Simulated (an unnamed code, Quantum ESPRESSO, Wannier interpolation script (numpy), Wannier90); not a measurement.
# NaIn: intrinsic spin Hall effect, part 2 of 2

Wanted: a Wannier model of NaIn with spin–orbit coupling and its spin Hall conductivity.

Quantum ESPRESSO and Wannier90; PBE, plane waves, spinors with spin–orbit coupling; Wannier interpolation.

So far. Step 2 (SCF on spinors): The run, held to time reversal, converged; its Fermi energy lies at 7.58 eV on this program's zero.

The database entry behind the starting cell is an old determination (1933), so it need not match the best structure at ambient conditions.

## (7) Check of the interpolation

Level of this step: PBE plane-wave DFT on spinors with spin-orbit coupling, PseudoDojo norm-conserving fully relativistic potentials; Wannier interpolation (Wannier90).

Before any sum the model is held against the path.

Contents of w.win:

```
(the same file with)
geninterp = true
```

Run with:

```
$ OMP_NUM_THREADS=1 postw90.x w > geninterp.out
```

What it wrote:

```text
[excerpt: banners, tables of k-points and intermediate centres left out]
                                    SYSTEM
                                    ------
                              Lattice Vectors (Ang)
                    a_1     0.000000   3.656000   3.656000
                    a_2     3.656000   0.000000   3.656000
                    a_3     3.656000   3.656000   0.000000
                   Unit Cell Volume:      97.73465  (Ang^3)
                        Reciprocal-Space Vectors (Ang^-1)
                    b_1    -0.859298   0.859298   0.859298
                    b_2     0.859298  -0.859298   0.859298
                    b_3     0.859298   0.859298  -0.859298
 *----------------------------------------------------------------------------*
 |   Site       Fractional Coordinate          Cartesian Coordinate (Ang)     |
 +----------------------------------------------------------------------------+
 | na   1   0.00000   0.00000   0.00000   |    0.00000   0.00000   0.00000    |
 | na   2   0.25000   0.25000   0.25000   |    1.82800   1.82800   1.82800    |
 | in   1   0.50000   0.50000   0.50000   |    3.65600   3.65600   3.65600    |
 | in   2   0.75000   0.75000   0.75000   |    5.48400   5.48400   5.48400    |
 *----------------------------------------------------------------------------*
 *-------------------------------- POSTW90 -----------------------------------*
 |  Number of Wannier Functions               :                32             |
 |  Number of electrons per state             :                 1             |
 |  Scissor shift applied to conduction bands :             0.000             |
 |  Number of valence bands                   :       not defined             |
 |  Fermi energy (eV)                         :             0.000             |
[... cut ...]
 |  Global interpolation k-points defined     :                 F             |
 *----------------------------------------------------------------------------*
 *----------------------------------------------------------------------------*
 *------------------------Generic Band Interpolation--------------------------*
 |  Compute Properties at given k-points      :                 T             |
 |  Calculate band gradients                  :                 F             |
 |  Write data into a single file             :                 T             |
 *----------------------------------------------------------------------------*
 *---------------------------------- K-MESH ----------------------------------*
 +----------------------------------------------------------------------------+
 |                    Distance to Nearest-Neighbour Shells                    |
 |                    ------------------------------------                    |
 |          Shell             Distance (Ang^-1)          Multiplicity         |
 |          -----             -----------------          ------------         |
 +----------------------------------------------------------------------------+
 | The b-vectors are chosen automatically                                     |
 | The following shells are used:                       1                     |
 +----------------------------------------------------------------------------+
 |                        Shell   # Nearest-Neighbours                        |
 |                        -----   --------------------                        |
 |                          1               8                                 |
 +----------------------------------------------------------------------------+
 | Completeness relation is fully satisfied [Eq. (B1), PRB 56, 12847 (1997)]  |
 +----------------------------------------------------------------------------+
 |                  b_k Vectors (Ang^-1) and Weights (Ang^2)                  |
 |                  ----------------------------------------                  |
 |            No.         b_k(x)      b_k(y)      b_k(z)        w_b           |
 |            ---        --------------------------------     --------        |
 +----------------------------------------------------------------------------+
 |                           b_k Directions (Ang^-1)                          |
 |                           -----------------------                          |
 |            No.           x           y           z                         |
 |            ---        --------------------------------                     |
 +----------------------------------------------------------------------------+
 Reading restart information from file w.chk :
 written on   at 22:13:24 ... done
 *---------------------------------------------------------------------------*
 |                      Generic Band Interpolation routines                  |
 *---------------------------------------------------------------------------*
 |                                All done.                                  |
 *---------------------------------------------------------------------------*
 *===========================================================================*
 *===========================================================================*
 All done: postw90 exiting
```

Wannier model against the run's bands. The electronic bands at the labelled points (eV, zero at the Fermi level; # counts the bands kept):

```csv
point,#5,#6,#7,#8,#9,#10,#11,#12
Γ,0.45,0.45,0.87,0.87,0.87,0.87,1.37,1.37
halfway,-1.16,-1.16,-1.10,-1.10,0.07,0.07,1.58,1.58
X,-1.35,-1.35,-1.35,-1.35,0.26,0.26,0.26,0.26
halfway,-1.89,-1.89,-1.33,-1.33,0.22,0.22,1.08,1.08
U,-2.59,-2.59,-1.23,-1.23,0.29,0.29,2.74,2.74
halfway,-2.58,-2.58,-1.77,-1.77,2.02,2.02,2.47,2.47
K,-2.59,-2.59,-1.23,-1.23,0.29,0.29,2.74,2.74
halfway,-2.02,-2.02,-0.03,-0.03,1.05,1.05,2.35,2.35
Γ,0.45,0.45,0.87,0.87,0.87,0.87,1.37,1.37
halfway,-0.22,-0.22,-0.09,-0.09,0.02,0.02,2.47,2.47
L,-0.51,-0.51,-0.19,-0.19,-0.02,-0.02,2.65,2.65
```

The same for DFT:

```csv
point,#5,#6,#7,#8,#9,#10,#11,#12
Γ,0.45,0.45,0.87,0.87,0.87,0.87,1.37,1.37
X,-1.64,-1.64,-1.64,-1.64,0.00,0.00,0.00,0.00
U,-2.72,-2.72,-1.33,-1.33,0.28,0.28,2.31,2.31
K,-2.72,-2.72,-1.33,-1.33,0.28,0.28,2.31,2.31
Γ,0.45,0.45,0.87,0.87,0.87,0.87,1.37,1.37
L,-0.53,-0.53,-0.28,-0.28,-0.27,-0.27,2.05,2.05
```

Numbers from this step:

```yaml
miss_along_the_path_near_the_fermi_energy_r_m_s: 0.1366 eV
miss_along_the_path_near_the_fermi_energy_largest: 0.3466 eV
```

## (8) Interpolation on dense meshes

The spin Berry curvature peaks sharply where spin–orbit coupling splits states near the Fermi energy, so the sum is repeated on finer meshes, and a temperature smooths the occupation step.

A script takes Wannier90's subspace and gauge as they are, with no iterations of its own, and reads the exact spin matrices. Pairs of states closer than 0.02 eV are damped in the spin and orbital sums (the key broadening serves the optics alone). Meshes are rounded to multiples of the Wannier mesh, and the results are averaged over the point group, which imposes its zeros and equalities. 

Contents of berry.in:

```
seed = w
model = wannier90
reduce_mesh = true
fermi_energy = 7.58389
temperature = 300
threads = 4
electrons = 8
meshes = 24 24 24  51 51 51  75 75 75
outer_window = -0.61 27.49
frozen_window = -0.61 9.58
broadening = 0.1
```

Run with:

```
$ python berry.py berry.in
```

What it wrote:

```text
Wannier interpolation of Berry-phase quantities

 bands 66, functions 32, k-points 27 (3 3 3), neighbours 8
 states in the outer window: 52 to 64; frozen: 10 to 16
 subspace: Omega_I = 48.2299 A^2 [...]; least singular value of the projections 2.77e-01; [...]; share on the trial orbitals 0.9279
 total spread 84.3490 A^2
   n      centre (A)                     spread (A^2)
   1    0.0000    0.0000    0.0000     2.8918
   2    0.0000    0.0000    0.0000     2.8918
   3    0.0000    0.0000    0.0000     3.1749
   4    0.0000    0.0000    0.0000     3.1749
   5    0.0000    0.0000    0.0000     3.1749
   6    0.0000    0.0000    0.0000     3.1749
[...]
sums are averaged over 96 operations of the point group (48 with time reversal)
 Fermi level of the model for 8 electrons at 300 K: 7.7719 eV (+188 meV from the typed one)
 model ready after 4 s

 anomalous Hall conductivity at the Fermi level (S/cm)
   mesh            T = 0: yz          zx          xy    |  T: yz          zx          xy       seconds   points summed
   24   24   24          0.0         0.0         0.0  |         0.0         0.0         0.0      16.4     13824
   51   51   51          0.0         0.0         0.0  |         0.0         0.0         0.0       5.6      4455
   75   75   75          0.0         0.0         0.0  |         0.0         0.0         0.0      14.5     12285
 mesh 24 24 24: spin Hall z:xy x:yz y:zx     335.1     335.1     335.1; orbital    -810.9    -810.9    -810.9; Nernst   0.000   0.000   0.000
 mesh 51 51 51: spin Hall z:xy x:yz y:zx     365.8     365.8     365.8; orbital    -817.0    -817.0    -817.0; Nernst   0.000   0.000   0.000
 mesh 75 75 75: spin Hall z:xy x:yz y:zx     347.7     347.7     347.7; orbital    -817.2    -817.2    -817.2; Nernst   0.000   0.000   0.000
 largest part removed by the averaging on the shifted mesh 24 24 24 (noise of model and mesh): ahc 0, shc 40, ohc 43

 at the Fermi level, T = 300 K: states below 8.000, density of states 0.768 /eV a cell
[...]
plasma energies xx yy zz (eV):    3.353    3.353    3.353
[...]
spin Hall conductivity ((hbar/e) S/cm); rows current, columns field
   x         0.0        0.0        0.0
             0.0        0.0      347.7
             0.0     -347.7        0.0
   y         0.0        0.0     -347.7
             0.0        0.0        0.0
           347.7        0.0        0.0
   z         0.0      347.7        0.0
          -347.7        0.0        0.0
             0.0        0.0        0.0
 orbital (atom-centred) Hall conductivity ((hbar/e) S/cm); rows current, columns field
   x         0.0        0.0        0.0
             0.0        0.0     -817.2
             0.0      817.2        0.0
   y         0.0        0.0      817.2
             0.0        0.0        0.0
          -817.2        0.0        0.0
   z         0.0     -817.2        0.0
           817.2        0.0        0.0
             0.0        0.0        0.0
[...]
done after 41 s
```

Elapsed: 41 s, on 4 threads; peak memory 0.2 GiB; 2.6 min of CPU time.

The model misses the run's bands near the Fermi energy by more than 50 meV r.m.s. or 400 meV, so its sums are not taken as properties.

Numbers from this step:

| Property | Result |
| --- | --- |
| least singular value of the projections | 0.2770 |
| miss along the path near the Fermi energy, r.m.s. | 0.1366 eV |
| miss along the path near the Fermi energy, largest | 0.3466 eV |

## (9) Spin Hall conductivity by postw90

postw90 gives one component by its own formula, as a check of size and sign.

Contents of w.win:

```
(the same file with)
berry = true
berry_task = shc
shc_method = qiao
berry_kmesh = 21 21 21
shc_alpha = 1
shc_beta = 2
shc_gamma = 3
kubo_adpt_smr = false
kubo_smr_fixed_en_width = 0.1
fermi_energy_min = 6.5839
fermi_energy_max = 8.5839
fermi_energy_step = 0.1
```

Run with:

```
$ OMP_NUM_THREADS=1 mpirun -n 4 postw90.x w > shc.out
```

What it wrote:

```text
[excerpt: banners, tables of k-points and intermediate centres left out]
                                    SYSTEM
                                    ------
                              Lattice Vectors (Ang)
                    a_1     0.000000   3.656000   3.656000
                    a_2     3.656000   0.000000   3.656000
                    a_3     3.656000   3.656000   0.000000
                   Unit Cell Volume:      97.73465  (Ang^3)
                        Reciprocal-Space Vectors (Ang^-1)
                    b_1    -0.859298   0.859298   0.859298
                    b_2     0.859298  -0.859298   0.859298
                    b_3     0.859298   0.859298  -0.859298
 *----------------------------------------------------------------------------*
 |   Site       Fractional Coordinate          Cartesian Coordinate (Ang)     |
 +----------------------------------------------------------------------------+
 | na   1   0.00000   0.00000   0.00000   |    0.00000   0.00000   0.00000    |
 | na   2   0.25000   0.25000   0.25000   |    1.82800   1.82800   1.82800    |
 | in   1   0.50000   0.50000   0.50000   |    3.65600   3.65600   3.65600    |
 | in   2   0.75000   0.75000   0.75000   |    5.48400   5.48400   5.48400    |
 *----------------------------------------------------------------------------*
 *-------------------------------- POSTW90 -----------------------------------*
 |  Number of Wannier Functions               :                32             |
 |  Number of electrons per state             :                 1             |
 |  Scissor shift applied to conduction bands :             0.000             |
 |  Number of valence bands                   :       not defined             |
 |  Fermi energy     :      21 steps from    6.584 to    8.584 eV             |
[... cut ...]
 | Completeness relation is fully satisfied [Eq. (B1), PRB 56, 12847 (1997)]  |
 +----------------------------------------------------------------------------+
 |                  b_k Vectors (Ang^-1) and Weights (Ang^2)                  |
 |                  ----------------------------------------                  |
 |            No.         b_k(x)      b_k(y)      b_k(z)        w_b           |
 |            ---        --------------------------------     --------        |
 +----------------------------------------------------------------------------+
 |                           b_k Directions (Ang^-1)                          |
 |                           -----------------------                          |
 |            No.           x           y           z                         |
 |            ---        --------------------------------                     |
 +----------------------------------------------------------------------------+
 Reading restart information from file w.chk :
 written on   at 22:13:24 ... done
 Reading overlaps from w.mmn in get_AA_R
 Computed and read Wannier centres different. This can happen for guiding_centres=T
 Reading spin matrices from w.spn in get_SS_R : Created
 Reading spin matrices from w.spn in get_SHC_R : Created
 Reading overlaps from w.mmn in get_SHC_R
 Properties calculated in module  b e r r y
   * Spin Hall Conductivity
     Qiao's SHC (Phys.Rev.B 98.214402)
     Fermi energy scan
 Calculation started
   k-points       wall      diff
 Interpolation grid: 21 21 21
 Using fixed smearing
       fixed smearing width    0.100 eV
 Output data files related to Spin Hall conductivity:
   * w-shc-fermiscan.dat
 All done: postw90 exiting
```

T = 0 K, mesh [21, 21, 21]. Spin Hall conductivity, z:xy against shift of the Fermi energy, zero at the Fermi energy typed for the model:

```csv
shift of the Fermi energy (eV),"spin Hall conductivity, z:xy ((hbar/e) S/cm)"
-1.000,56.1
-0.900,97.7
-0.800,196
-0.700,238
-0.600,320
-0.500,367
-0.400,414
-0.300,367
-0.200,481
-0.100,78.5
0.000,556
0.100,454
0.200,443
0.300,420
0.400,356
0.500,303
0.600,332
0.700,358
0.800,165
0.900,144
1.000,148
```

The scan is centred on the Fermi energy typed for the model. At zero temperature and on this coarse mesh it is a rough check.

## (10) Outcome

```
Hall conductivities : none obtained
```

**Reading.** No Hall value is taken from this chain: the model missed its limits, as told above.

[Logs and program files are shortened in this print: banners, set-up blocks, solver, clock and traceback lines can be left out without a mark of their own.]

[Logs are printed without paths, hosts, clocks, repeated set-up lines and the standing remarks that a program may print on its own settings, such as how far it seeks lower states.]

[Hosts, paths, dates, database ids (printed as entryN), source tags and the programs' standing remarks are cut or masked in the printed files.]

[Where a cell is said to come from a database of computed structures, the database is the Materials Project.]

[Lattice constants of own cells that a recipe calls measured were typed without a cited source.]

[This study's Quantum ESPRESSO runs used version 7.5.]
